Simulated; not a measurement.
# Starting-point dependence of the GW gap of GaSe (P6_3/mmc), part 2 of 2

How much of the starting functional survives in the G0W0 gap of GaSe (P6_3/mmc)?

G0W0 on several functionals, plane waves, PAW. Known limits of the many-body steps: not at the basis limit; no spin-orbit coupling; coarse k mesh.

So far. Step 2 (G0W0 on LDA): The gap on the mesh goes from 0.76 eV to 1.81 eV, a correction of +1.05 eV, though a band edge has moved to another state.

The database entry behind the starting cell differs from later determinations by our own check (a about 0.4 % short), so it need not match the best structure at ambient conditions.

In doubt: masses and optical values from hybrid runs of this build are listed as unsure (step 4), which bears on the screening that GW takes from such a start.

## Step 3: G0W0 on PBE

The same correction from a different start measures what one shot leaves open.

This step: G0W0 on PBE, plane waves, PAW.

The input, input.yaml:

```yaml
crystal:
  lattice:
    - [3.742, 0.0, 0.0]
    - [-1.871, 3.240667061, 0.0]
    - [0.0, 0.0, 15.919]
  atoms:
    - { symbol: Ga, position: [0.3333333333, 0.6666666667, 0.1733547625] }
    - { symbol: Ga, position: [0.6666666667, 0.3333333333, 0.6733547625] }
    - { symbol: Ga, position: [0.3333333333, 0.6666666667, 0.3266452375] }
    - { symbol: Ga, position: [0.6666666667, 0.3333333333, 0.8266452375] }
    - { symbol: Se, position: [0.3333333333, 0.6666666667, 0.5987468673] }
    - { symbol: Se, position: [0.6666666667, 0.3333333333, 0.0987468673] }
    - { symbol: Se, position: [0.3333333333, 0.6666666667, 0.9012531327] }
    - { symbol: Se, position: [0.6666666667, 0.3333333333, 0.4012531327] }
kpoints:
  mp_grid: { grid: [6, 6, 2] }
hamiltonian:
  xc: pbe
scf:
  occupations: { method: fixed }
gw:
  n_empty_bands: 1058
  ecut_chi: 180.0
  qp_bands: [v2, c2]
  qp_kpoints: band_edges
  screening: { model: contour_deformation }
```

Command:

```
dft run input.yaml --threads 3 --pin off --max-ram 64512MiB --backend cuda --events-out ev --progress --plain --runs-dir out --devices 1 --max-vram 24GiB  # rebuilt from the run's record
```

Numbers of over 12 decimals in the logs are rounded to 6 here.

The log of the run:

```text
GPUs: using 1 of 1 available (devices: 1).
[...]
GPU FFT provider: cuFFT
GPU libraries: cuBLAS 13.8.2, cuFFT 12.4.0, cuSOLVER 12.3.4
Crystal: 8 atoms, lattice volume = 193.043 Å³
Basis set: ecut = 420 eV, 3797 PW (Γ)
Bands: 70, of which v1, the nominal top of the filled ones, is band 58 counted from 1 (57 counted from 0)
Symmetry: 24 space group operations
[...]
k-points: 14 of 72
[...]
GPU buffer pool allocated for 78732 grid points (all kernels)
[...]
SCF iter   1: F=—  HF=-37012.953740 eV  |F-HF|=—  |Δ(HF+E_count)|=         —  Δρ=1.23e-3  dr2=1.84e-3  ethr=1.77e-3  ⟨swp⟩=4.7  Hψ=3020  notcnv=0  defer=134
[...]
SCF iter   7: F=-37012.950972 eV  HF=-37012.950972 eV  |F-HF|=2.67e-8  |Δ(HF+E_count)|=   5.98e-7  Δρ=4.40e-6  dr2=4.90e-8  ethr=8.62e-11  ⟨swp⟩=8.9  Hψ=3814  notcnv=0
SCF 1 converged in 7 iterations: F = -37012.950972 eV  dr2 = 4.90e-8
[...]
NSCF: frozen V_eff on 14 k-points
[...]
WARN: eigensolver did not converge (k=1): 2 band(s) unlocked after 6 eigensolves, warm-restarted (20 sweeps on the last) at ethr=4.63e-11 eV (storage-precision floor; scheduled 1.00e-12 eV) (lowest unlocked band 1117, counted from 0; max residual 2.04e-4 eV among the unlocked bands, 2.04e-4 eV over every band; other slots of this pass that fall short are told together in one closing line; warning suppressed until the next SCF loop or pass starts)
G₀W₀ screening: q 1/14
[... further progress lines ...]
SCF converged after 7 iterations
Free energy (F): -37012.950972 eV
[...]
k-point 13: bands = [... 54 lower, 4.8179, 4.8179, 5.5858, 5.5858, 9.2068, 9.2068, 10.0152, 10.0152, ... 8 higher]
[...]
band pass: the eigensolver left bands unlocked in 1 slot; of largest residual, k=1: 1 band unlocked, the lowest band 1118 (counted from 1), max residual 2.04e-4 eV over all its bands; `*` marks the rows of those k-points, and any row can be off: every row's sums read bands of every k-point
[...]
0    57      6.4259   -18.4270     1.4660   -16.1674  0.7629     5.6188     5.6323  root
     0    58      7.5594   -16.9973     0.9340   -15.2992  0.7692     6.7855     6.7954  root
     0    59      8.5512   -10.7659    -3.7631   -14.7201  0.7901     8.7427     8.7423  root
     0    60      9.5868   -10.7893    -4.0036   -14.9957  0.7780     9.7902     9.7896  root
     1    57      6.6452   -16.0677     0.9752   -14.3614  0.7649     5.9034     5.9141  root *
     1    58      6.6452   -16.0677     0.9752   -14.3614  0.7649     5.9034     5.9141  root *
     1    59      9.2198   -11.2735    -3.7076   -15.1250  0.7816     9.3640     9.3637  root *
     1    60      9.2198   -11.2735    -3.7076   -15.1250  0.7816     9.3640     9.3637  root *
     2    57      6.3054   -15.9607     1.3729   -13.7569  0.7614     5.4570     5.4745  root
     2    58      7.2498   -16.9305     1.0636   -15.0901  0.7673     6.4617     6.4729  root
     2    59      9.8412   -11.0717    -4.0210   -15.3162  0.7763    10.0654    10.0647  root
     2    60     10.0539    -7.8075    -4.0771   -11.9964  0.7844    10.1659    10.1657  root
[...]
13    57      5.5858   -16.7940     1.7008   -14.2543  0.7519     4.7277     4.7469  root
    13    58      5.5858   -16.7940     1.7008   -14.2543  0.7519     4.7277     4.7469  root
    13    59      9.2068    -7.0121    -3.5914   -10.5451  0.7881     9.1483     9.1483  root
    13    60      9.2068    -7.0121    -3.5914   -10.5451  0.7881     9.1483     9.1483  root
[key lines of the parts left out:]
Fermi energy:    7.559399 eV
```

Elapsed: 1.8 min, on 1 × NVIDIA H100 80GB HBM3 (shared by 3 runs) with 3 threads of AMD EPYC 7R13 (Zen 3), shared host; peak memory 4.7 GiB; 3.3 min of CPU time.

This step gave:

- bands summed: 1116
- RPA ε∞ on this mesh (eigenvalues): 7.751, 8.457, 8.457
- plane waves in the screening matrix: 1025
- q-points in the mesh: 72
- G0W0 gap on the mesh: 1.921 eV
- k of the valence top: 0, 0, 0
- k of the conduction bottom: 0, -0.5, 0
- starting gap on the mesh: 0.9918 eV
- Z at the valence top: 0.7692
- Z at the conduction bottom: 0.7889
- least direct G0W0 gap on the computed points: 1.947 eV

Against the run with 6×6×2 mesh, 1058 empty bands, screening to 180 eV on LDA, the gap moves by +0.11 eV, while the start moved by +0.24 eV.

## Step 4: G0W0 on HSE06

This step: G0W0 on HSE06, plane waves, PAW.

input.yaml: that of step 3 with these lines changed.

```diff
@@ -17,3 +17,3 @@
 hamiltonian:
-  xc: pbe
+  xc: hse06
 scf:
```

The log of the run:

```text
GPUs: using 1 of 1 available (devices: 1).
[...]
davidson cushion auto → on  (no smearing: the cushion is to keep the highest requested band from converging to the state above it; pin scf.eigensolver.cushion to override)
[...]
GPU FFT provider: cuFFT
GPU libraries: cuBLAS 13.8.2, cuFFT 12.4.0, cuSOLVER 12.3.4
Crystal: 8 atoms, lattice volume = 193.043 Å³
Basis set: ecut = 420 eV, 3797 PW (Γ)
[...]
1    59      9.6179   -10.6700    -3.7926   -14.4836  0.8087     9.6389     9.6389  root
     1    60      9.6179   -10.6700    -3.7926   -14.4836  0.8087     9.6389     9.6389  root
[...]
13    57      4.9670   -16.6991     1.4999   -14.7282  0.7826     4.4931     4.4960  root
    13    58      4.9670   -16.6991     1.4999   -14.7282  0.7826     4.4931     4.4960  root
    13    59      9.3634    -6.6408    -3.4933   -10.0401  0.8134     9.2695     9.2694  root
    13    60      9.3634    -6.6408    -3.4933   -10.0401  0.8134     9.2695     9.2694  root
[key lines of the parts left out:]
Free energy (F): -37021.196379 eV
Fermi energy:    7.118672 eV
```

Run time: 3.8 min. Hardware: 1 × NVIDIA H100 80GB HBM3 (shared by 3 runs) with 3 threads; peak memory 5.3 GiB.

This step gave:

```
bands summed                                 : 1116
RPA ε∞ on this mesh (eigenvalues)            : 5.300, 6.516, 6.516
plane waves in the screening matrix          : 1025
G0W0 gap on the mesh                         : 2.288 eV
k of the valence top                         : 0, 0, 0
k of the conduction bottom                   : 0, -0.5, 0
starting gap on the mesh                     : 1.829 eV
least direct G0W0 gap on the computed points : 2.385 eV
```

Against the run with 6×6×2 mesh, 1058 empty bands, screening to 180 eV on PBE, the gap moves by +0.37 eV, while the start moved by +0.84 eV.

## Step 5: Side by side

All on the 6×6×2 mesh with 1058 empty bands and screening to 180 eV. Times are wall times on 1 × NVIDIA H100 80GB HBM3 (shared by 3 runs) with 3 threads of AMD EPYC 7R13 (Zen 3), shared host, good to a factor of about two.

```tsv
start	starting gap (eV)	shift (eV)	G0W0 gap (eV)	RPA ε∞ (harmonic mean)	Z (valence, conduction)	time
LDA	0.76	+1.05	1.81	9.50	0.76, 0.78	72 s
PBE	0.99	+0.93	1.92	8.21	0.77, 0.79	1.8 min
HSE06	1.83	+0.46	2.29	6.05	0.80, 0.82	3.8 min
```

How the two edges are built up, in eV (the quasiparticle level is the starting level plus Σx plus Σc less Vxc):

```tsv
run	edge	start	Σx	Σc	Vxc	Z	QP
LDA	valence top	7.26	-16.97	0.83	-15.62	0.76	6.74
LDA	conduction bottom	8.11	-9.42	-3.73	-13.59	0.78	8.55
PBE	valence top	7.56	-17.00	0.93	-15.30	0.77	6.80
PBE	conduction bottom	8.59	-9.39	-3.66	-13.18	0.79	8.72
HSE06	valence top	7.12	-16.98	0.89	-15.60	0.80	6.63
HSE06	conduction bottom	8.99	-7.54	-3.49	-10.96	0.82	8.92
```

For a hybrid start, Vxc holds its share of exact exchange. Where G0W0 reorders the edges (LDA, PBE and HSE06), the two states listed lie further apart at the start than the starting gap.

## Step 6: Outcome

```json
{"G0W0@LDA": "1.81 eV (start 0.76 eV)", "G0W0@PBE": "1.92 eV (start 0.99 eV)", "G0W0@HSE06": "2.29 eV (start 1.83 eV)", "known limits": "not at the basis limit; no spin-orbit coupling; coarse k mesh"}
```

In words: The starting gaps span 1.07 eV and the G0W0 gaps 0.48 eV. Between LDA and HSE06, 0.48 eV of the 1.07 eV survives, 45 %. HSE06 screens less than LDA (ε∞ 6.05 against 9.50). Of the 0.48 eV by which its G0W0 gap is higher, the correlation part gives +0.17 eV, and exchange with the one-particle terms, which follow the orbitals, +0.31 eV. The smallest correction, +0.46 eV, is on HSE06, the start nearest to reproducing itself. Bands and cutoff are finite, so the gap is not at the basis limit. The miss can reach some tenths of an eV and take either sign; the mesh is an error of its own. The 6×6×2 mesh is coarse for this cell (its supercell is 22 Å along the shortest edge). The RPA ε∞ on it, from the LDA start, is 9.10 and 10.41; such meshes misread the long-range screening, most where the gap is narrow. The many-body steps are scalar-relativistic: spin-orbit coupling is not in them.

[Paths, hosts, dates, memory and timing lines, banners, echoed tables and standing remarks are left out of the program output.]

[Logs are printed without paths, hosts, clocks, repeated set-up lines and the standing remarks that a program may print on its own settings, such as how far it seeks lower states.]

[Runs of the session that timed out or met a known fault of the program may be left out.]

[Cells called generated may have been cut or substituted from an entry of the Crystallography Open Database or the Materials Project.]

[Hosts, paths, dates, database ids (printed as entryN), source tags and the programs' standing remarks are cut or masked in the printed files.]
